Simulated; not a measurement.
An input for the program (AgBr (Bromargyrite)):

```yaml
crystal:
  lattice:
    - [0.0, 2.88725, 2.88725]
    - [2.88725, 0.0, 2.88725]
    - [2.88725, 2.88725, 0.0]
  atoms:
    - { symbol: Ag, position: [0.0, 0.0, 0.0] }
    - { symbol: Br, position: [0.5, 0.5, 0.5] }
  host: atoms
kpoints:
  mp_grid: { grid: [4, 4, 4] }
  band_path:
    path:
      - [0.0, 0.0, 0.0]
      - [0.5, 0.0, 0.5]
      - [0.625, 0.25, 0.625]
      - [0.375, 0.375, 0.75]
      - [0.5, 0.5, 0.5]
      - [0.5, 0.25, 0.75]
    npoints: 1
hamiltonian:
  xc:
    exchange: pbe
    correlation: pbe
    exx: { coeff: inverse_dielectric }
  pseudopotentials: { kind: paw, paw: { folder: soft_1 } }
scf:
  occupations: { method: fixed }
  n_extra_bands: 4
output:
  eigenvalues: true
```

```sh
dft run input.yaml --threads 3 --pin off --max-ram 92160MiB --backend cuda --events-out ev --progress --plain --runs-dir out --devices 1 --max-vram 13GiB
```

How long will it take on 1 × NVIDIA H100 80GB HBM3 (shared by 6 runs) with 3 threads of AMD EPYC 7R13 (Zen 3), shared host, and how much memory?

It took 16 s; on shared hardware allow 8 s to 32 s. Peak host memory was 1.1 GiB. The sizes that set the cost: 941 plane waves a state, 8 irreducible k points and 12 SCF cycles.

Exact exchange couples every pair of k points and filled bands, so it costs far more than a semilocal run.

[Paths, hosts, dates, memory and timing lines, banners, echoed tables and standing remarks are left out of the program output.]

[Logs are printed without paths, hosts, clocks, repeated set-up lines and the standing remarks that a program may print on its own settings, such as how far it seeks lower states.]

[Runs of the session that timed out or met a known fault of the program may be left out.]

[Cells called generated may have been cut or substituted from an entry of the Crystallography Open Database or the Materials Project.]

[Hosts, paths, dates, database ids (printed as entryN), source tags and the programs' standing remarks are cut or masked in the printed files.]
